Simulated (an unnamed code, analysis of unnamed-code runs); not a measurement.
## F centre in BaF2: optical absorption band against experiment

Subject: F centre in BaF2. Wanted: its optical absorption band, in one set-up (HSE06 on PBE structures, 96-site cell, PBE lattice, 420 eV, k: the zone centre alone, difference of Kohn-Sham levels). The model is a cell of 96 host atoms with 1 F taken out. No excited state is computed here: the difference of two Kohn–Sham levels of the ground state stands in for the transition energy. Exact exchange opens the gap, stiffens bonds and lessens the self-interaction error, at many times the cost.

Measured beforehand: Vertical absorption energy: 2.03 eV, by optical absorption (quoted in “Electron-hole and exciton processes in CaF2, SrF2, and BaF2 crystals (Review)”, 2024, P.A. Rodnyi, quoting earlier work (2008)). The calculation is set beside it at the end.

Method: plane-wave PAW DFT, PBE; relaxation of all atoms of a defect supercell, in the unnamed code.

This is a report of a sequence of runs, with most program output left out.

**1. Starting point**

The cell holds 95 atoms: 32 Ba and 63 F. Its edges and angles: a = 12.492 Å, b = 12.492 Å, c = 12.492 Å, α = 90.0°, β = 90.0°, γ = 90.0°. It derives from BaF2 (space group Fm-3m). Nearest the centre at fractional (0.375, 0.375, 0.375): Ba84 at 2.70 Å, Ba49 at 2.70 Å, Ba15 at 2.70 Å, Ba26 at 2.70 Å, F19 at 3.12 Å, F30 at 3.12 Å, F53 at 3.12 Å, F6 at 3.12 Å.

The host's primitive cell comes from a first run (plane-wave PAW DFT, PBE; relaxation of the host's cell and atoms): vectors of 4.417, 4.417 and 4.417 Å. That is 20.31 Å³ an atom, 2.2 % over the diffraction cell's volume. The supercell is built on it.

**2. Relaxation, charge 0**

Every later number rests on the structure around the defect, so the atoms are relaxed at the host's lattice first.

relax/input.yaml

```yaml
relax:
  f_tol: 0.02
  max_steps: 80
  escape_saddle: false
crystal:
  lattice:
    - [12.4919824, 0.0, 0.0]
    - [0.0, 12.4919824, 0.0]
    - [0.0, 0.0, 12.4919824]
  atoms:
    - { symbol: Ba, position: [0.0, 0.0, 0.0] }
    - { symbol: Ba, position: [0.0, 0.25, 0.25] }
    - { symbol: Ba, position: [0.25, 0.0, 0.25] }
    - { symbol: Ba, position: [0.25, 0.25, 0.0] }
    - { symbol: F, position: [0.125, 0.125, 0.125] }
    - { symbol: F, position: [0.125, 0.375, 0.375] }
    - { symbol: F, position: [0.375, 0.125, 0.375] }
    - { symbol: F, position: [0.375, 0.375, 0.125] }
    - { symbol: F, position: [0.125, 0.125, 0.375] }
    - { symbol: F, position: [0.125, 0.375, 0.125] }
    - { symbol: F, position: [0.375, 0.125, 0.125] }
[... 3 atom lines left out ...]
    - { symbol: Ba, position: [0.25, 0.25, 0.5] }
    - { symbol: F, position: [0.125, 0.125, 0.625] }
[... 2 atom lines left out ...]
    - { symbol: F, position: [0.375, 0.375, 0.625] }
[... 1 atom line left out ...]
    - { symbol: F, position: [0.125, 0.375, 0.625] }
    - { symbol: F, position: [0.375, 0.125, 0.625] }
    - { symbol: F, position: [0.375, 0.375, 0.875] }
[... 2 atom lines left out ...]
    - { symbol: Ba, position: [0.25, 0.5, 0.25] }
[... 1 atom line left out ...]
    - { symbol: F, position: [0.125, 0.625, 0.125] }
[... 1 atom line left out ...]
    - { symbol: F, position: [0.375, 0.625, 0.375] }
[... 1 atom line left out ...]
    - { symbol: F, position: [0.125, 0.625, 0.375] }
[... 1 atom line left out ...]
    - { symbol: F, position: [0.375, 0.625, 0.125] }
    - { symbol: F, position: [0.375, 0.875, 0.375] }
    - { symbol: Ba, position: [0.0, 0.5, 0.5] }
[... 1 atom line left out ...]
    - { symbol: Ba, position: [0.25, 0.5, 0.75] }
    - { symbol: Ba, position: [0.25, 0.75, 0.5] }
    - { symbol: F, position: [0.125, 0.625, 0.625] }
[... 5 atom lines left out ...]
    - { symbol: F, position: [0.375, 0.625, 0.625] }
[... 2 atom lines left out ...]
    - { symbol: Ba, position: [0.5, 0.25, 0.25] }
[... 2 atom lines left out ...]
    - { symbol: F, position: [0.625, 0.125, 0.125] }
    - { symbol: F, position: [0.625, 0.375, 0.375] }
[... 2 atom lines left out ...]
    - { symbol: F, position: [0.625, 0.125, 0.375] }
    - { symbol: F, position: [0.625, 0.375, 0.125] }
[... 1 atom line left out ...]
    - { symbol: F, position: [0.875, 0.375, 0.375] }
    - { symbol: Ba, position: [0.5, 0.0, 0.5] }
    - { symbol: Ba, position: [0.5, 0.25, 0.75] }
[... 1 atom line left out ...]
    - { symbol: Ba, position: [0.75, 0.25, 0.5] }
    - { symbol: F, position: [0.625, 0.125, 0.625] }
[... 4 atom lines left out ...]
    - { symbol: F, position: [0.625, 0.375, 0.625] }
[... 2 atom lines left out ...]
    - { symbol: Ba, position: [0.5, 0.5, 0.0] }
    - { symbol: Ba, position: [0.5, 0.75, 0.25] }
    - { symbol: Ba, position: [0.75, 0.5, 0.25] }
[... 1 atom line left out ...]
    - { symbol: F, position: [0.625, 0.625, 0.125] }
[... 3 atom lines left out ...]
    - { symbol: F, position: [0.625, 0.625, 0.375] }
[... 3 atom lines left out ...]
    - { symbol: Ba, position: [0.5, 0.5, 0.5] }
[... 3 atom lines left out ...]
    - { symbol: F, position: [0.625, 0.625, 0.625] }
[... 6 atom lines left out ...]
    - { symbol: F, position: [0.875, 0.875, 0.875] }
basis:
  ecutwfc: 420
  xc_grid: 2
hamiltonian:
  xc: pbe
kpoints:
  mp_grid: { grid: [1, 1, 1] }
magnetization:
  spin_polarized: true
  initial_magnetization: 1
  spin_locking: { lock_magnetization: hard }
scf:
  occupations: { method: fermi_dirac, width: 0.01 }
  max_iter: 120
output:
  forces: true
checkpoint:
  write: "../relax.run"
  compress: false
  write_wavefunctions: true
  write_every: 100000
```

The run is started by

```
$ dft run input.yaml --threads 32 --pin off --max-ram 84787MiB --backend cuda --events-out ev --progress --plain --runs-dir out --max-vram 78GiB
```

The job ended after 8.3 s (1 × NVIDIA GB200 with 32 threads of Arm Neoverse V2, shared host; peak memory 1.7 GiB).

Relaxation path:

```
step  energy less that of the first step (eV)  largest force component (eV/Å)
   1                                   0.0000                          0.1497
   2                                   0.2364                          0.4534
   3                                  -0.0263                          0.0250
   4                                  -0.0272                          0.0038
```

Relaxation step 2 was tried and not accepted.

The atoms that moved most (Å):

```
atom      dx      dy      dz  length
Ba84   0.027   0.027   0.027   0.047
Ba26  -0.027   0.027  -0.027   0.047
Ba49   0.027  -0.027  -0.027   0.047
Ba15  -0.027  -0.027   0.027   0.047
 F16  -0.015  -0.015   0.015   0.026
 F52   0.015  -0.015  -0.015   0.026
 F28  -0.015   0.015  -0.015   0.026
 F88   0.015   0.015   0.015   0.026
```

The atoms nearest to the centre after the run:

```
atom  distance (Å)
Ba84         2.752
Ba26         2.752
Ba15         2.752
Ba49         2.752
 F30         3.107
 F19         3.107
 F53         3.107
  F6         3.107
  F7         3.107
  F8         3.107
```

This step gave:

| Quantity | Value |
| --- | --- |
| free energy | -241505.1343 eV |
| total moment | 1 μB |
| integral of the absolute spin density | 1.012 μB |
| spin contamination | 3.80e-4 |

The relaxation ends 0.3 meV an atom lower, with a largest force component of 0.0038 eV/Å.

**3. Ground state**

Both spins' levels are needed to pick the two between which the electron moves, so the ground state is solved with empty bands.

This step: plane-wave PAW DFT, HSE06; single point of a defect supercell on the structure relaxed with PBE.

ground/input.yaml

```yaml
crystal:
  lattice:
    - [12.4919824, 0.0, 0.0]
    - [0.0, 12.4919824, 0.0]
    - [0.0, 0.0, 12.4919824]
  atoms:
    - { symbol: Ba, position: [3.5347e-05, 3.5347e-05, 3.5347e-05] }
    - { symbol: Ba, position: [0.000271989, 0.250067479, 0.250067479] }
[... 3 atom lines left out ...]
    - { symbol: F, position: [0.126252689, 0.375, 0.375] }
    - { symbol: F, position: [0.375, 0.126252689, 0.375] }
    - { symbol: F, position: [0.375, 0.375, 0.126252689] }
[... 6 atom lines left out ...]
    - { symbol: Ba, position: [0.247810474, 0.247810474, 0.502189526] }
[... 3 atom lines left out ...]
    - { symbol: F, position: [0.375, 0.375, 0.623747311] }
[... 6 atom lines left out ...]
    - { symbol: Ba, position: [0.247810474, 0.502189526, 0.247810474] }
[... 3 atom lines left out ...]
    - { symbol: F, position: [0.375, 0.623747311, 0.375] }
[... 18 atom lines left out ...]
    - { symbol: Ba, position: [0.502189526, 0.247810474, 0.247810474] }
[... 3 atom lines left out ...]
    - { symbol: F, position: [0.623747311, 0.375, 0.375] }
[... 2 atom lines left out ...]
    - { symbol: F, position: [0.625456203, 0.124543797, 0.374417729] }
[... 23 atom lines left out ...]
    - { symbol: F, position: [0.625456203, 0.625456203, 0.375582271] }
[... 3 atom lines left out ...]
    - { symbol: Ba, position: [0.502189526, 0.502189526, 0.502189526] }
[... 10 atom lines left out ...]
    - { symbol: F, position: [0.875, 0.875, 0.875] }
basis:
  ecutwfc: 420
  xc_grid: 2
hamiltonian:
  xc: hse06
kpoints:
  mp_grid: { grid: [1, 1, 1] }
magnetization:
  spin_polarized: true
  initial_magnetization: 1
  spin_locking: { lock_magnetization: hard }
scf:
  occupations: { method: fermi_dirac, width: 0.01 }
  max_iter: 120
  n_extra_bands: 30
  lower_state_search: "off"
output:
  forces: true
  eigenvalues: true
checkpoint:
  read: "../relax.run"
  write: "../ground.run"
  compress: false
  write_wavefunctions: true
  write_every: 100000
```

Elapsed: 18 s, on 1 × NVIDIA GB200 with 32 threads; peak memory 2.6 GiB.

Numbers from this step:

- free energy: -241650.6861 eV
- total moment: 1 μB
- integral of the absolute spin density: 1.017 μB
- spin contamination: 2.96e-4

**4. Ground state at the level of the structure**

The ground state is solved at the level of the structure too, which shows how far its levels are spread.

This step: plane-wave PAW DFT, PBE; single point of a defect supercell.

ground_geo/input.yaml, as its differences from ground/input.yaml of step 3:

```diff
@@ -36,3 +36,3 @@
 hamiltonian:
-  xc: hse06
+  xc: pbe
 kpoints:
@@ -51,5 +51,6 @@
   eigenvalues: true
+  eigenstates: { localisation: true }
 checkpoint:
   read: "../relax.run"
-  write: "../ground.run"
+  write: "../ground_geo.run"
   compress: false
```

Wall time 2.6 s (1 × NVIDIA GB200 with 32 threads); peak memory 1.7 GiB; 14 s of CPU time.

This step gave:

- free energy: -241505.1343 eV
- total moment: 1 μB
- integral of the absolute spin density: 1.012 μB
- spin contamination: 3.80e-4

From eigenstates.tsv, first k-point; energies on the run's zero. The participation number counts the atoms that a state is spread over, of 95; bands count from 0.

```
spin  band  energy (eV)  occupation  participation  largest share on  share
down   374        2.887        1.00           47.9                F8   0.04
down   375        2.887        1.00           45.4               F68   0.04
down   376        2.887        1.00           47.9               F19   0.04
down   377        2.890        1.00           45.7               F59   0.05
down   378        2.890        1.00           45.9               F23   0.05
down   379        2.890        1.00           42.4               F35   0.06
down   380        9.255        0.00           25.5              Ba15   0.08
down   381        9.977        0.00           44.6              Ba15   0.06
down   382       10.082        0.00           61.9              Ba15   0.05
down   383       10.082        0.00           57.1              Ba49   0.05
down   384       10.082        0.00           58.9              Ba15   0.05
  up   375        2.886        1.00           47.6               F66   0.04
  up   376        2.886        1.00           48.5               F33   0.04
  up   377        2.889        1.00           46.2               F35   0.05
  up   378        2.889        1.00           46.6               F59   0.05
  up   379        2.889        1.00           42.3               F23   0.06
  up   380        8.448        1.00           10.3              Ba15   0.14
  up   381        9.776        0.00           86.9              Ba15   0.02
  up   382       10.027        0.00           39.0              Ba15   0.07
  up   383       10.027        0.00           40.4              Ba49   0.07
  up   384       10.027        0.00           39.6              Ba84   0.07
  up   385       10.312        0.00           57.7              Ba62   0.04
```

Under PBE at the zone centre alone, the highest filled state is spin up, spread over 10 of 95 atoms, and the lowest empty one, 0.81 eV above it, is spin down, spread over 25 of 95 atoms.

The atoms' spheres hold 0.15 of the 1 μB, none over 0.03 μB.

**5. Outcome**

* difference of the two Kohn–Sham levels, taken for the vertical absorption energy: 2.25 eV
* time of the whole chain: 32 s on 32 threads and a graphics card

Difference of the two Kohn–Sham levels, taken for the vertical absorption energy: computed 2.25 eV, measured 2.03 eV; 0.22 eV above the measurement. The measured peak is a vertical transition broadened by phonons. Limits: the structure comes from another functional than the final numbers.

[Logs are printed without paths, hosts, clocks, repeated set-up lines and the standing remarks that a program may print on its own settings, such as how far it seeks lower states.]

[Hosts, paths, dates, database ids (printed as entryN), source tags and the programs' standing remarks are cut or masked in the printed files.]

[For some hosts the program warned that the k-mesh of the response run may be too coarse for force constants and the static dielectric constant; such warnings are not shown here.]
